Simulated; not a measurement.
## HfC (Fm-3m): free strain along [001] against strain, fitted and tested on a withheld row

The database entry behind the starting cell differs from later determinations by our own check (about 0.2 % long), so it need not match the best structure at ambient conditions.

System: HfC (Fm-3m), 1 C and 1 Hf in the cell. From the study “HfC (Fm-3m): modes against biaxial strain in the (001) plane”.

Method: DFT PBEsol, scalar-relativistic, plane waves, PAW; PAW set soft_1. Settings shared by all rows: cutoff 420 eV, 16×16×16 k-mesh. Spin-orbit coupling is left out, which can matter for the heavy elements here. The PAW files were made for PBE; the program adapts parts of them to the functional of the run, but their partial waves stay those of PBE, an approximation that was not tested in this session. Only the zone centre was solved, so an instability at another wavevector cannot show here.

Stress is positive in compression; energies are extrapolated to zero smearing, and E0 is that at rest; the edges not held and the atoms are relaxed in each cell; all runs use 16×16×16 k points and Methfessel-Paxton smearing of 0.2 eV.

The table, with one value held back:

```csv
strain (%),free strain along [001] (%)
-4,1.595
-3,1.196
-2,0.797
-1,0.397
0,0.000
1,-0.385
2,?
3,-1.097
4,-1.433
```

Q: What free strain along [001] should the row at strain = 2 % hold? Fit a suitable law to the other rows.

**Law.** A free edge answers a strain in proportion at first, so a cubic holds the ratio and its change. In symbols, y = c0 + c1 x + c2 x² + c3 x³, both in %, with free strain along [001] in %.

**Fit.** Least squares on 8 rows gives c0 = 0.0018236, c1 = -0.38932, c2 = 0.0050411 and c3 = 6.9241e-4.

```csv
strain (%),computed,fit,computed − fit
-4,1.595,1.5954,-0.0004
-3,1.196,1.1965,-0.0005
-2,0.797,0.7951,0.0019
-1,0.397,0.3955,0.0015
0,0.000,0.0018,-0.0018
1,-0.385,-0.3818,-0.0032
3,-1.097,-1.1021,0.0051
4,-1.433,-1.4305,-0.0025
```

At zero strain the ratio is −c1 = 0.389, which for a (001) plane of a cubic crystal is 2 C12/C11.

**Prediction.** At strain = 2 % the law predicts -0.7511 %. The computed value is -0.750 %, 0.0011 above the prediction (0.1 % of it). The row lies between fitted rows, so this is an interpolation. The miss is smaller than the rms residual of the fit, 0.0026.

Measured cost of this study's runs, whether or not they are used above (PBEsol, HfC, 2 atoms, k-mesh 16×16×16, cutoff 420 eV), all on 4 threads of Intel Xeon at 2.50GHz (Skylake/Cascade Lake), shared host:

| run | runs | wall time |
| --- | --- | --- |
| cell relaxation | 10 | 16 to 60 s each |
| DFPT phonons | 9 | 41 s to 2 min each |

[Logs are printed without paths, hosts, clocks, repeated set-up lines and the standing remarks that a program may print on its own settings, such as how far it seeks lower states.]

[Hosts, paths, dates, database ids (printed as entryN), source tags and the programs' standing remarks are cut or masked in the printed files.]
